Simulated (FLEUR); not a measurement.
# Collinear magnetic orders of MnGa4 with FLEUR, part 2 of 2

A self-consistent run ends on one state, which hangs on the start. Several orders of MnGa4 are started in FLEUR and their energies compared.

FLEUR MaX-R8.1; PBE; all-electron FLAPW, Dirac cores, scalar-relativistic bands.

So far, largest spin moment in the muffin-tin sphere (μB): step 2 (run 1 (ferro +)) 0.707; step 3 (start 2: antiferro q=(1/2,1/2,1/2) +-) 1.15; step 4 (start 3: antiferro q=(0,0,1/2) +-) 0.480.

### 5. Run 4 (no spin polarisation)

Without spin polarisation no moment can form, so the difference from the other runs is what forming moments gains.

The k list default-1 (kpts.xml, not shown) is a Γ-centred 8×8×8 mesh.

File inp.xml:

```
<?xml version="1.0" encoding="UTF-8" standalone="no"?>
<fleurInput fleurInputVersion="0.39">
   <comment>
      MnGa4
   </comment>
   <calculationSetup>
      <cutoffs Kmax="3.71" Gmax="11.1" GmaxXC="11.1" numbands="0"/>
      <scfLoop itmax="90" minDistance="0.00002" maxIterBroyd="15" imix="Anderson" alpha="0.05" precondParam="0.0" spinf="2.0" sdNocoIR="T"/>
      <coreElectrons ctail="T" frcor="F" kcrel="0" coretail_lmax="0"/>
      <xcFunctional name="pbe" relativisticCorrections="F"/>
      <magnetism jspins="1"/>
      <soc l_soc="F" theta="0.0" phi="0.0" spav="F"/>
      <expertModes spex="0" secvar="F"/>
      <geometryOptimization l_f="F" forcealpha="1.0" forcemix="BFGS" epsdisp="0.00001" epsforce="0.00001"/>
      <ldaU l_linMix="F" mixParam="0.05" spinf="1.0"/>
   </calculationSetup>
   <cell>
      <bzIntegration valenceElectrons="67.0" mode="hist" fermiSmearingEnergy="0.00183747">
         <kPointListSelection listName="default-1"/>
         <xi:include xmlns:xi="http://www.w3.org/2001/XInclude" href="kpts.xml"> </xi:include>
      </bzIntegration>
      <xi:include xmlns:xi="http://www.w3.org/2001/XInclude" href="sym.xml"> </xi:include>
      <bulkLattice scale="1.0">
         <bravaisMatrix>
            <row-1>   -5.2380645516314432     5.2380645516314432     5.2380645516314432</row-1>
            <row-2>    5.2380645516314432    -5.2380645516314432     5.2380645516314432</row-2>
            <row-3>    5.2380645516314432     5.2380645516314432    -5.2380645516314432</row-3>
         </bravaisMatrix>
      </bulkLattice>
   </cell>
   <atomSpecies>
      <species name="Manganese (Mn)" element="Mn" atomicNumber="25">
         <mtSphere radius="2.21" gridPoints="731" logIncrement="0.017"/>
         <atomicCutoffs lmax="8" lnonsphr="6"/>
         <electronConfig flipSpins="F">
            <coreConfig>(1s1/2) (2s1/2) (2p1/2) (2p3/2)</coreConfig>
            <valenceConfig>(3s1/2) (3p1/2) (3p3/2) (4s1/2) (3d3/2) (3d5/2)</valenceConfig>
            <stateOccupation state="(3d3/2)" spinUp="1.000000" spinDown="1.000000"/>
            <stateOccupation state="(3d5/2)" spinUp="1.500000" spinDown="1.500000"/>
         </electronConfig>
         <energyParameters s="4" p="4" d="3" f="4"/>
         <lo type="SCLO" l="0" n="3" eDeriv="0"/>
         <lo type="SCLO" l="1" n="3" eDeriv="0"/>
      </species>
      <species name="Gallium (Ga)" element="Ga" atomicNumber="31">
         <mtSphere radius="2.21" gridPoints="731" logIncrement="0.017"/>
         <atomicCutoffs lmax="8" lnonsphr="6"/>
         <electronConfig flipSpins="F">
            <coreConfig>(1s1/2) (2s1/2) (2p1/2) (2p3/2) (3s1/2) (3p1/2) (3p3/2)</coreConfig>
            <valenceConfig>(4s1/2) (3d3/2) (3d5/2) (4p1/2) (4p3/2)</valenceConfig>
            <stateOccupation state="(4p1/2)" spinUp="0.166667" spinDown="0.166667"/>
            <stateOccupation state="(4p3/2)" spinUp="0.333333" spinDown="0.333333"/>
         </electronConfig>
         <energyParameters s="4" p="4" d="3" f="4"/>
      </species>
   </atomSpecies>
   <atomGroups>
      <atomGroup species="Manganese (Mn)">
         <relPos label="                   1">.0000000000 .0000000000 .0000000000</relPos>
         <force calculate="T" relaxXYZ="TTT"/>
      </atomGroup>
      <atomGroup species="Gallium (Ga)">
         <relPos label="                   2">.0000000000 .0000000000 1.000/2.000</relPos>
         <relPos label="                   3">.0000000000 1.000/2.000 .0000000000</relPos>
         <relPos label="                   4">1.000/2.000 .0000000000 .0000000000</relPos>
         <relPos label="                   5">1.000/2.000 1.000/2.000 1.000/2.000</relPos>
         <force calculate="T" relaxXYZ="TTT"/>
      </atomGroup>
   </atomGroups>
   <output dos="F" band="F" slice="F">
      <bandDOS minEnergy="-.5*Htr" maxEnergy="0.5*Htr" sigma="0.015" storeEVData="T"/>
      <plotting iplot="0" polar="F">
         <plot TwoD="T" vec1="  1.0  0.0  0.0" vec2="  0.0  1.0  0.0" vec3="  0.0  0.0  1.0" zero="  0.0  0.0  0.0" file="plot"/>
      </plotting>
      <moessbauerParams electricFieldGradient="F" isomerShift="F" coreHyperfine="F" valenceHyperfine="F"/>
   </output>
</fleurInput>
```

File crystal.txt:

```
MnGa4
&input film=F cartesian=F /
-2.77186439000  2.77186439000  2.77186439000
2.77186439000  -2.77186439000  2.77186439000
2.77186439000  2.77186439000  -2.77186439000
1.8897261246
1.0 1.0 1.0

5
25 0.00000000000  0.00000000000  0.00000000000
31 0.00000000000  0.00000000000  0.50000000000
31 0.00000000000  0.50000000000  0.00000000000
31 0.50000000000  0.00000000000  0.00000000000
31 0.50000000000  0.50000000000  0.50000000000

&kpt div1=8 div2=8 div3=8 gamma=T /
```

Run with:

```console
$ OMP_NUM_THREADS=1 inpgen -f crystal.txt > inpgen.log  # inp.xml is then edited as shown
$ OMP_NUM_THREADS=1 mpirun -n 4 fleur_MPI > fleur.log
```

The job ended after 18 s (4 MPI ranks of AMD EPYC 9R14 (Zen 4), shared host; peak memory 0.25 GiB; 73 s of CPU time).

Read from the output:

```
free energy                                                       : -243138.0174 eV
program's band gap on this mesh (in a metal only a level spacing) : 0.01625 eV
final state                                                       : non-magnetic (no spin polarisation)
```

It lies 35.0 meV a seeded atom over the first start.

### 6. Energies of the orders

Free energies are divided by the number of seeded atoms, so that cells of unlike size compare. Wavevectors q in the names are fractions of the primitive cell's reciprocal vectors.

Orders:

| start | final state | typed order kept | energy over the lowest (meV a seeded atom) | largest sphere moment (μB) | net moment (μB a primitive cell) | mesh matched | CPU time (s) |
| --- | --- | --- | --- | --- | --- | --- | --- |
| ferro + | ferromagnetic | yes | 41.22 | 0.7069 | 0.6758 | yes | 173.1 |
| antiferro q=(1/2,1/2,1/2) +- | antiferromagnetic | yes | 0 | 1.148 | 0 | yes | 926.8 |
| antiferro q=(0,0,1/2) +- | antiferromagnetic | yes | 72.31 | 0.4805 | 0 | yes | 4820 |
| no spin polarisation | non-magnetic | - | 76.18 | 0 | 0 | yes | 72.65 |

### 7. Summary of results

```yaml
lowest_state_found: antiferromagnetic (typed antiferro q=(1/2,1/2,1/2) +-)
largest_site_spin_moment: 1.15 μB
next_finished_state: ferromagnetic, 41.2 meV a seeded atom higher
energy_gained_by_spin_polarisation: 76.2 meV a seeded atom
```

The lowest state found is antiferromagnetic, reached from the start antiferro q=(1/2,1/2,1/2) +-, with moments up to 1.15 μB. The next finished state costs 41 meV a seeded atom. This is the lowest of 4 finished starts, no proof of the ground state. Computed site moments are spin alone, inside the muffin-tin sphere; measured ones also hold the orbital part and what lies outside the sphere, and fluctuations can lower them.

Computed beside measured:

| quantity | measured | PBE |
| --- | --- | --- |
| moment (Mn) (μB) | 0.8 | 1.15 (+43.5 %) |

Measured values from arxiv:1802.03256 (2018).

Verdict: The moment is off by +43.5 %. No cell relaxation is part of this session.

[Logs and program files are shortened in this print: banners, set-up blocks, solver, clock and traceback lines can be left out without a mark of their own.]

[Logs are printed without paths, hosts, clocks, repeated set-up lines and the standing remarks that a program may print on its own settings, such as how far it seeks lower states.]

[Hosts, paths, dates, database ids (printed as entryN), source tags and the programs' standing remarks are cut or masked in the printed files.]

[Where a cell is said to come from a database of computed structures, the database is the Materials Project.]
